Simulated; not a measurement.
# PbI2 (model structure) sheet: optical absorption, part 2 of 2

Wanted: the polarisability per area and the absorbance of a PbI2 (model structure) sheet. The cell was made here by substitution or stacking, whether or not such a phase is known.

DFT, PBE, plane-wave PAW, default files, scalar-relativistic, independent-particle optical response without local fields.

So far: The structure; Relaxation.

### 3. Ground state and bands

The self-consistent density comes first; it also tells whether there is a gap, which decides the occupations and the need for a Drude term.

This step: DFT, PBE, plane-wave PAW, default files, scalar-relativistic, ground state.

The cell differs from the one that the last finished run ended in (c 30.989 → 18.730 Å).

input.yaml

```yaml
crystal:
  lattice:
    - [4.6677666308, 0.0, 0.0]
    - [-2.3338833154, 4.0424044812, 0.0]
    - [0.0, 0.0, 18.73]
  atoms:
    - { symbol: Pb, position: [0.3333333333, 0.6666666667, 0.5] }
    - { symbol: I, position: [0.0, 0.0, 0.5995449117] }
    - { symbol: I, position: [0.6666666667, 0.3333333333, 0.4004550883] }
kpoints:
  mp_grid: { grid: [7, 7, 1] }
  band_path:
    path:
      - [0.0, 0.0, 0.0]
      - [0.5, 0.0, 0.0]
      - [0.33333333, 0.33333333, 0.0]
      - [0.0, 0.0, 0.0]
    npoints: 20
scf:
  occupations: { method: fermi_dirac, width: 0.05 }
  n_extra_bands: 7
hamiltonian:
  xc: pbe
  pseudopotentials: { kind: paw }
output:
  forces: true
  stress: true
  populations: true
  write_bands: true
  write_density: true
  write_potential: true
  elf: true
  volumetric_format: npy
```

Command:

```
> dft run input.yaml --threads 4 --pin off --max-ram 8192MiB --backend cpu --events-out ev --progress --plain --runs-dir out
```

Numbers of over 12 decimals in the logs are rounded to 6 here.

Output:

```text
[...]
Crystal: 3 atoms, lattice volume = 353.416 Å³
Basis set: ecut = 420 eV, 6873 PW (Γ), exchange–correlation on 64×64×256 points (8 copies of the dense FFT grid, shifted against one another)
Bands: 31, of which v1, the nominal top of the filled ones, is band 24 counted from 1 (23 counted from 0)
Symmetry: 12 space group operations
[...]
k-points: 8 of 49
[...]
SCF iter   1: F=—  HF=-26934.239264 eV  |F-HF|=—  |Δ(HF+E_count)|=         —  Δρ=5.37e-4  dr2=2.53e-3  ethr=1.77e-3  ⟨swp⟩=11.4  Hψ=1465  notcnv=0
[...]
SCF iter   7: F=-26934.240014 eV  HF=-26934.240014 eV  |F-HF|=3.93e-9  |Δ(HF+E_count)|=   1.20e-7  Δρ=9.54e-7  dr2=4.18e-9  ethr=2.08e-10  ⟨swp⟩=17.9  Hψ=2142  notcnv=0
SCF 1 converged in 7 iterations: F = -26934.240014 eV  dr2 = 4.18e-9
[...]
NSCF: frozen V_eff on 61 k-points
WARN: The output density's exchange-correlation potential varies sharply where the density is thin. Do not read a vacuum level from v_tot or v_xc, or from such a field of the output density. On a cell that repeats whose density bears no net charge and no dipole along the vacuum's axis use v_es (v_loc + v_h of the components); under efield.dipole_correction with no amplitude use v_es + v_field, which holds any externa [...]
SCF converged after 7 iterations
Free energy (F): -26934.240014 eV
[...]
Internal energy: -26934.240014 eV  (E = F + TS)
E sigma→0 (E₀):  -26934.240014 eV
Fermi energy:    -1.139453 eV
[...]
--- Forces (eV/Å), atoms counted from 1 ---
  atom   1  Pb     0.00000000     0.00000000     0.00000000
  atom   2  I     -0.00000000     0.00000000    -0.00641929
  atom   3  I     -0.00000000    -0.00000000     0.00641929
  max |Σ_I F_I| component: 4.63e-18 eV/Å
--- Stress (GPa, compression-positive) ---
       -0.001707       0.000000      -0.000000
        0.000000      -0.001707      -0.000000
       -0.000000      -0.000000      -0.010908
  P = ⅓ Tr σ = -0.0048 GPa (-0.048 kbar)
--- Band table (eV; the first three rows and the last of 8) ---
  k-point 0: bands = [... 20 lower, -3.1842, -2.9583, -2.9583, -2.8183, 0.0641, 1.0019, 1.0019, 3.2955, ... 3 higher]
  k-point 1: bands = [... 20 lower, -3.3947, -3.2447, -2.9226, -2.4983, 0.4907, 1.0285, 1.1790, 3.6249, ... 3 higher]
  k-point 2: bands = [... 20 lower, -3.7545, -3.1905, -2.9676, -2.6299, 0.7253, 1.4811, 1.6621, 3.7584, ... 3 higher]
  k-point 7: bands = [... 20 lower, -4.2517, -3.3126, -3.1312, -2.5455, 1.4379, 1.5847, 1.9557, 4.5973, ... 3 higher]
--- Löwdin populations: 3 sites ---
  site symbol       q [e]
     0     Pb     13.5637
     1      I     17.1804
     2      I     17.1804
  spilling = 0.001573 (of n_electrons = 48.000000)
```

The job ended after 4 s (4 threads of Intel Xeon Platinum 8488C (Sapphire Rapids), shared host; peak memory 0.81 GiB).

This step gave:

| Quantity | Value |
| --- | --- |
| free energy | -26934.2400 eV |
| Fermi energy | -1.139 eV |
| gap by band count | 2.529 eV |
| electrons | 48 |
| symmetry operations | 12 |
| gap on the k-mesh | 2.529 eV |
| gap on the path | 2.522 eV |
| least direct gap on the path | 2.859 eV |

There is a gap, 2.52 eV on the path, so no carriers' term is needed. The cell is left with forces up to 0.01 eV/Å after its relaxation.

Electronic bands along the path, in eV, zero at the Fermi level; v1 is the highest filled band, c1 the lowest empty one:

```tsv
point	v4	v3	v2	v1	c1	c2	c3	c4
Γ	-2.04	-1.82	-1.82	-1.68	1.20	2.14	2.14	4.43
halfway	-2.54	-2.07	-1.81	-1.42	1.82	2.55	2.66	4.93
M	-2.86	-2.03	-1.90	-1.82	1.99	2.79	3.02	4.55
halfway	-2.99	-2.08	-2.02	-1.52	2.44	2.66	3.05	4.98
K	-3.28	-2.08	-2.08	-1.41	2.68	2.68	3.17	5.89
halfway	-2.45	-2.11	-1.93	-1.34	2.18	2.40	2.75	5.11
Γ	-2.04	-1.82	-1.82	-1.68	1.20	2.14	2.14	4.43
```

Electrostatic potential energy in the ca plane at fractional y = 0.000, with atoms of I within 0.2 Å of it. With pseudopotentials it is smooth inside the atoms' cores, unlike the true potential.

Ten even steps from '0' (-11 eV) to '9' (4 eV), each cell a mean:
```
99999999999999999999998602730599999999999999
99999999999999999999888730002799999999999999
99999999999999999888877775457999999999999999
99999999999999998777766778899999999999999999
99999999999999987667655678999999999999999999
99999999999999998777655678999999999999999999
99999999999999998888777777789999999999999999
99999999999999999998888763126899999999999999
99999999999999999999988710200699999999999999
99999999999999999999998504960489999999999999
```
Atoms in or near the plane, at fractional coordinates: I at (0.60, 0.00).

Valence density in the ca plane at fractional y = 0.000, with atoms of I within 0.2 Å of it. It is the smooth field of the valence electrons, not physical close to the nuclei.

Values in units of 1e0 e/Å³, 6 rows by 16 columns, each cell a mean:
```
0.0 0.0 0.0 0.0 0.0 0.0 0.0 0.0 0.3 5.3 1.0 0.0 0.0 0.0 0.0 0.0
0.0 0.0 0.0 0.0 0.0 0.0 0.1 0.1 0.1 0.3 0.1 0.0 0.0 0.0 0.0 0.0
0.0 0.0 0.0 0.0 0.0 0.1 0.2 0.2 0.1 0.0 0.0 0.0 0.0 0.0 0.0 0.0
0.0 0.0 0.0 0.0 0.0 0.1 0.2 0.1 0.1 0.1 0.0 0.0 0.0 0.0 0.0 0.0
0.0 0.0 0.0 0.0 0.0 0.0 0.1 0.0 0.1 0.5 0.2 0.0 0.0 0.0 0.0 0.0
0.0 0.0 0.0 0.0 0.0 0.0 0.0 0.0 0.3 8.1 1.4 0.0 0.0 0.0 0.0 0.0
```
Atoms in or near the plane, at fractional coordinates: I at (0.60, 0.00).

### 4. Spectrum

The spectrum is a sum over vertical transitions between filled and empty bands at the fixed density, so many empty bands are needed.

This step: DFT, PBE, plane-wave PAW, default files, scalar-relativistic, independent-particle optical response without local fields.

input.yaml, the sections that differ from step 3:

```yaml
kpoints:
  mp_grid: { grid: [7, 7, 1] }
scf:
  occupations: { method: fixed }
output:
  optics:
    e_range: [0, 20]
    de: 0.05
    sigma: 0.1
    nscf_kmesh: { grid: [12, 12, 1] }
    bands: { spectra_wanted_up_to: 20 }
# crystal, hamiltonian: as in step 3
```

Output:

```text
[...]
Crystal: 3 atoms, lattice volume = 353.416 Å³
Basis set: ecut = 420 eV, 6873 PW (Γ)
Bands: 29, of which v1, the nominal top of the filled ones, is band 24 counted from 1 (23 counted from 0)
Symmetry: 12 space group operations
[...]
k-points: 8 of 49
[...]
SCF iter   1: F=—  HF=-26934.238913 eV  |F-HF|=—  |Δ(HF+E_count)|=         —  Δρ=5.20e-4  dr2=3.16e-3  ethr=1.77e-3  ⟨swp⟩=5.0  Hψ=898  notcnv=0  defer=16
[...]
SCF iter   9: F=-26934.240008 eV  HF=-26934.240008 eV  |F-HF|=3.64e-12  |Δ(HF+E_count)|=  2.55e-11  Δρ=2.97e-8  dr2=3.62e-12  ethr=1.00e-12  ⟨swp⟩=13.4  Hψ=1421  notcnv=0
SCF 1 converged in 9 iterations: F = -26934.240008 eV  dr2 = 3.62e-12
[...]
output.optics: what the bands over the 128 summed would add to eps1, eps2 and the energy-loss function is held between a lower and an upper bound (7 Lanczos steps). eps1, eps2 and their loss function (loss_summed_bands) are given on every row as the summed bands alone make them. Along an axis, on a row where the two bounds hold the loss function to about 1 % of the greater of itself and 0.5 % of |1/eps|, its cell (loss_completed) is given, with the completed eps1 and eps2 that it is formed of (a cell that is left empty reads nan in the table and null in the record). The two bounds hold it so along every axis on all 401 rows up to 20.000 eV. [rest of the remark cut]
SCF converged after 9 iterations
Free energy (F): -26934.240008 eV
[...]
Internal energy: -26934.240008 eV  (E = F + TS)
E sigma→0 (E₀):  -26934.240008 eV
Fermi energy:    -2.464670 eV
[...]
--- Band table (eV; the first three rows and the last of 8) ---
  k-point 0: bands = [... 20 lower, -3.1842, -2.9583, -2.9583, -2.8183, 0.0641, 1.0019, 1.0019, 3.2952, ... 1 higher]
  k-point 1: bands = [... 20 lower, -3.3947, -3.2447, -2.9226, -2.4983, 0.4907, 1.0285, 1.1789, 3.6243, ... 1 higher]
  k-point 2: bands = [... 20 lower, -3.7545, -3.1905, -2.9676, -2.6299, 0.7253, 1.4810, 1.6620, 3.7586, ... 1 higher]
  k-point 7: bands = [... 20 lower, -4.2517, -3.3126, -3.1312, -2.5455, 1.4379, 1.5847, 1.9557, 4.5973, ... 1 higher]
```

The job ended after 32 s (4 threads; peak memory 1.8 GiB; 2 min of CPU time).

This step gave:

* static polarisability along x: 3.267 Å
* onset (0.5 % absorbance, or the direct gap if higher): 2.918 eV
* strongest absorbance peak: 3.933 eV
* peak absorbance: 24.37 %
* least direct gap on the mesh: 2.879 eV
* bands summed: 128
* spectra valid up to: 27.16 eV
* program's estimate of the k-sum error in Im epsilon: 0.11 %
* electrons in the f-sum: 35.09

Table of absorbance of the free sheet, E ∥ x or y by photon energy; read off at these points:

photon energy (eV), absorbance of the free sheet, E ∥ x or y (%) and a bar:
```
     2.50        0.0 
     3.00        1.9 ##
     3.50       14.7 ##################
     4.00       23.8 ##############################
     4.50       16.4 #####################
     5.00       12.5 ################
     5.50        1.2 ##
     6.00        0.8 #
     6.50        5.2 #######
     7.00        3.5 ####
     7.50       16.1 ####################
     8.00       10.1 #############
     8.50        7.7 ##########
     9.00        7.4 #########
     9.50        8.4 ###########
    10.00        7.9 ##########
    10.50        8.1 ##########
    11.00        8.8 ###########
    11.50        5.3 #######
    12.00        4.1 #####
    12.50        3.8 #####
    13.00        3.3 ####
    13.50        2.9 ####
    14.00        2.7 ###
    14.50        4.0 #####
    15.00        5.2 #######
    15.50        2.4 ###
    16.00        2.6 ###
    16.50        1.9 ##
    17.00        1.8 ##
    17.50        1.4 ##
    18.00        1.4 ##
    18.50        1.5 ##
    19.00        2.2 ###
    19.50        4.1 #####
    19.85        7.8 ##########
    20.00        5.1 ######
```

Table of Im polarisability per area, E ∥ x or y by photon energy; read off at these points:

photon energy (eV), Im polarisability per area, E ∥ x or y (Å) and a bar:
```
     2.50        0.0 
     3.00        1.0 ##
     3.50        7.9 ##################
     3.90       13.3 ##############################
     4.00       12.6 #############################
     4.50        6.9 ################
     5.00        4.5 ##########
     5.50        0.4 #
     6.00        0.2 
     6.50        1.3 ###
     7.00        0.8 ##
     7.50        4.1 #########
     8.00        2.2 #####
     8.50        1.5 ###
     9.00        1.4 ###
     9.50        1.5 ###
    10.00        1.3 ###
    10.50        1.3 ###
    11.00        1.4 ###
    11.50        0.8 ##
    12.00        0.6 #
    12.50        0.5 #
    13.00        0.4 #
    13.50        0.4 #
    14.00        0.3 #
    14.50        0.5 #
    15.00        0.6 #
    15.50        0.2 #
    16.00        0.3 #
    16.50        0.2 
    17.00        0.2 
    17.50        0.1 
    18.00        0.1 
    18.50        0.1 
    19.00        0.2 
    19.50        0.3 #
    20.00        0.4 #
```

Re polarisability per area, E ∥ x or y against photon energy:

```tsv
photon energy (eV)	Re polarisability per area, E ∥ x or y (Å)
0.0	3.27
0.5	3.31
1.0	3.45
1.5	3.71
2.0	4.19
2.5	5.15
3.0	8.40
3.5	10.1
4.0	0.113
4.5	-2.04
5.0	-3.20
5.5	-2.37
6.0	-0.664
6.5	-0.161
7.0	0.440
7.5	1.31
8.0	-1.05
8.5	-0.983
9.0	-0.492
9.5	-0.601
10.0	-0.592
10.5	-0.768
11.0	-0.932
11.5	-1.07
12.0	-0.878
12.5	-0.864
13.0	-0.668
13.5	-0.560
14.0	-0.476
14.5	-0.395
15.0	-0.542
15.5	-0.583
16.0	-0.470
16.5	-0.451
17.0	-0.394
17.5	-0.339
18.0	-0.282
18.5	-0.204
19.0	-0.0878
19.5	-0.150
20.0	-0.571
```

The most distinct maxima of the absorbance of the free sheet, E ∥ x or y lie at 3.95, 7.55 and 19.85 eV, the highest at 3.95 eV. 

### 5. Static response with local fields

A static field by perturbation theory: the induced potential is included, and the Born charges come with it.

This step: DFT, PBE, plane-wave PAW, default files, scalar-relativistic, static field response by perturbation theory with local fields.

input.yaml, the sections that differ from step 4:

```yaml
crystal:
  lattice:
    - [4.6677666308, 0.0, 0.0]
    - [-2.3338833154, 4.0424044812, 0.0]
    - [0.0, 0.0, 18.73]
  atoms:
    - { symbol: Pb, position: [0.3333333333, 0.6666666667, 0.5] }
    - { symbol: I, position: [0.0, 0.0, 0.5995449117] }
    - { symbol: I, position: [0.6666666667, 0.3333333333, 0.4004550883] }
  periodic: [true, true, false]
dielectric: {}
# kpoints, scf, hamiltonian: as in step 4
# output: removed
```

Output:

```text
[...]
Warning: crystal.symmetry: narrowed to the stabiliser of the run's FFT grids — unitary ops 12 → 6. A dielectric: run reduces its k-points by its symmetry operations and, unless it solves one direction alone, fills in the field directions that it does not solve by them, which is exact only for operations that map its FFT grids onto themselves: under any other, a row that it fills in would bear another direction's share of the grids' error, or an atom's Born charges a like atom's. Excluded: 6 operations. The run can therefore solve more perturbations, solve them on more k-points, or both, and cost more. [rest of the remark cut]
[...]
Crystal: 3 atoms, lattice volume = 589.805 Å³
Basis set: ecut = 420 eV, 11535 PW (Γ), exchange–correlation on 64×64×432 points (8 copies of the dense FFT grid, shifted against one another)
Bands: 29, of which v1, the nominal top of the filled ones, is band 24 counted from 1 (23 counted from 0)
Symmetry: 12 space group operations
k-points: 16 of 49 (irreducible under 2 space group operations, time reversal used)
[...]
SCF iter   1: F=—  HF=-26934.242082 eV  |F-HF|=—  |Δ(HF+E_count)|=         —  Δρ=4.42e-4  dr2=4.55e-3  ethr=1.77e-3  ⟨swp⟩=6.2  Hψ=2142  notcnv=0  defer=37
[...]
SCF iter   9: F=-26934.240007 eV  HF=-26934.240007 eV  |F-HF|=2.87e-10  |Δ(HF+E_count)|=   1.61e-9  Δρ=9.34e-8  dr2=2.85e-11  ethr=1.00e-12  ⟨swp⟩=20.7  Hψ=3273  notcnv=0
SCF 1 converged in 9 iterations: F = -26934.240007 eV  dr2 = 2.85e-11
[...]
DFPT response loops at Γ: preconditioner auto → none (the input reference at scf.mixing.eps_inf says where Resta's filter doesn't serve); β = 0.50; Broyden in place of MSR1
── the response to a field inside a basis, on 8×8×1 k-points: an SCF that follows is theirs, and a resumed run solves both again ──
Bands: 25, of which v1, the nominal top of the filled ones, is band 24 counted from 1 (23 counted from 0)
k-points: 20 of 64 (irreducible under 2 space group operations, time reversal used)
[...]
Eigensolver: Dense (20 Hₖ)
SCF iter   1: F=—  HF=-26934.228584 eV  |F-HF|=—  |Δ(HF+E_count)|=         —  Δρ=2.73e-5  dr2=1.42e-6  ethr=1.00e-1
[...]
SCF iter   4: F=-26934.228588 eV  HF=-26934.228588 eV  |F-HF|=2.36e-9  |Δ(HF+E_count)|=   1.96e-8  Δρ=5.67e-7  dr2=2.36e-9  ethr=2.36e-10
SCF 1 converged in 4 iterations: F = -26934.228588 eV  dr2 = 2.36e-9
[...]
SCF converged after 9 iterations
Free energy (F): -26934.240007 eV
[...]
Internal energy: -26934.240007 eV  (E = F + TS)
E sigma→0 (E₀):  -26934.240007 eV
Fermi energy:    -6.471857 eV
[...]
--- Band table (eV; the first three rows and the last of 16) ---
  k-point 0: bands = [... 20 lower, -7.1914, -6.9655, -6.9655, -6.8255, -3.9431, -3.0053, -3.0053, -0.6862, ... 1 higher]
  k-point 1: bands = [... 20 lower, -7.4019, -7.2519, -6.9298, -6.5055, -3.5165, -2.9787, -2.8282, -0.3707, ... 1 higher]
  k-point 2: bands = [... 20 lower, -7.7617, -7.1977, -6.9748, -6.6371, -3.2819, -2.5261, -2.3451, -0.2523, ... 1 higher]
  k-point 15: bands = [... 20 lower, -7.8913, -7.2958, -7.0682, -6.6025, -2.8844, -2.5231, -2.2043, -0.1326, ... 1 higher]
--- Dielectric response (ions clamped): 3 representative field directions + reference, inside a basis on a mesh of 64 k-points (Σ response iterations 18) ---
  ε∞ (high-frequency dielectric tensor):
        2.168573     0.000000     0.000000
        0.000000     2.168573     0.000000
        0.000000     0.000000     1.178515
  α∞ (the layer's polarisability for a field applied outside it; Å, Gaussian; ε∞ is over the cell's 31.258 Å):
        2.906737     0.000000     0.000000
        0.000000     2.906737     0.000000
        0.000000     0.000000     0.444043
  Born effective charges Z* (e; rows j = field, columns β = displacement):
    site 0:
         4.00667    0.00000    0.00000
         0.00000    4.00667    0.00000
         0.00000   -0.00000    0.39435
    site 1:
        -2.00334   -0.00000   -0.00000
        -0.00000   -2.00334   -0.00000
        -0.00000    0.00000   -0.19717
    site 2:
        -2.00334    0.00000   -0.00000
        -0.00000   -2.00334   -0.00000
        -0.00000    0.00000   -0.19717
  Z* charge neutrality: 2.081e-3 e pre-enforcement
  solved inside a basis spanned on kpoints, on 8×8×1 k-points, its susceptibility summed on 12×12×1: ε∞ is read to err by 4.7e-3, Z* by 1.9e-2 e (field_mesh: kpoints solves on kpoints); Z* is corrected for what the basis lacks
```

It took 51 s on 4 threads; peak memory 2.1 GiB; 3.1 min of CPU time.

This step gave:

```
static polarisability along x : 2.907 Å
```

Polarisability per area with local fields (Å):

```
2.91 0.00 0.00
0.00 2.91 0.00
0.00 0.00 0.44
```

Diagonal elements. Born, by row:

```tsv
atom	Z*xx (e)	Z*yy (e)	Z*zz (e)
Pb1	4.007	4.007	0.394
I2	-2.003	-2.003	-0.197
I3	-2.003	-2.003	-0.197
```

The principal values of the polarisability per area with local fields are 0.44, 2.91 and 2.91 Å.

### 6. What came out

| Property | Result |
| --- | --- |
| gap on the path | 2.52 eV |
| least direct gap on the path | 2.86 eV |
| static polarisability along x | 3.27 Å |
| onset (0.5 % absorbance, or the direct gap if higher) | 2.92 eV |
| strongest absorbance peak | 3.93 eV |
| peak absorbance | 24.4 % |
| static polarisability along x (static response with local fields) | 2.91 Å |

In words: At this level (PBE, independent particles) the PbI2 sheet has a static in-plane polarisability of 3.27 Å (2.91 Å with local fields) and absorbs 0.0 % of green light at normal incidence. The gap is indirect (2.52 eV), so absorption without phonons can begin only at the direct gap of 2.86 eV. In the base run the highest peak of the absorbance is 24.4 % of normally incident light, at 3.93 eV (E ∥ x, up to 20 eV). With local fields and the functional's kernel the static response is 2.91 against 3.27 for independent particles (-11 %). In the base spectrum excitons and phonon-assisted transitions are missing, and so are local fields; PBE gaps are as a rule too small, which pulls the onset down and the polarisability up, while the missing spin-orbit coupling works the other way with such heavy atoms. In the base run ε includes the program's bounded estimate of what the bands above those summed add. Spin-orbit coupling is left out although heavy atoms are present. In the base run the cell is 18.7 Å high, and the in-plane polarisability is (ε − 1) times that height over 4π; a run in another cell uses its own height.

[Logs are printed without paths, hosts, clocks, repeated set-up lines and the standing remarks that a program may print on its own settings, such as how far it seeks lower states.]

[Hosts, paths, dates, database ids (printed as entryN), source tags and the programs' standing remarks are cut or masked in the printed files.]
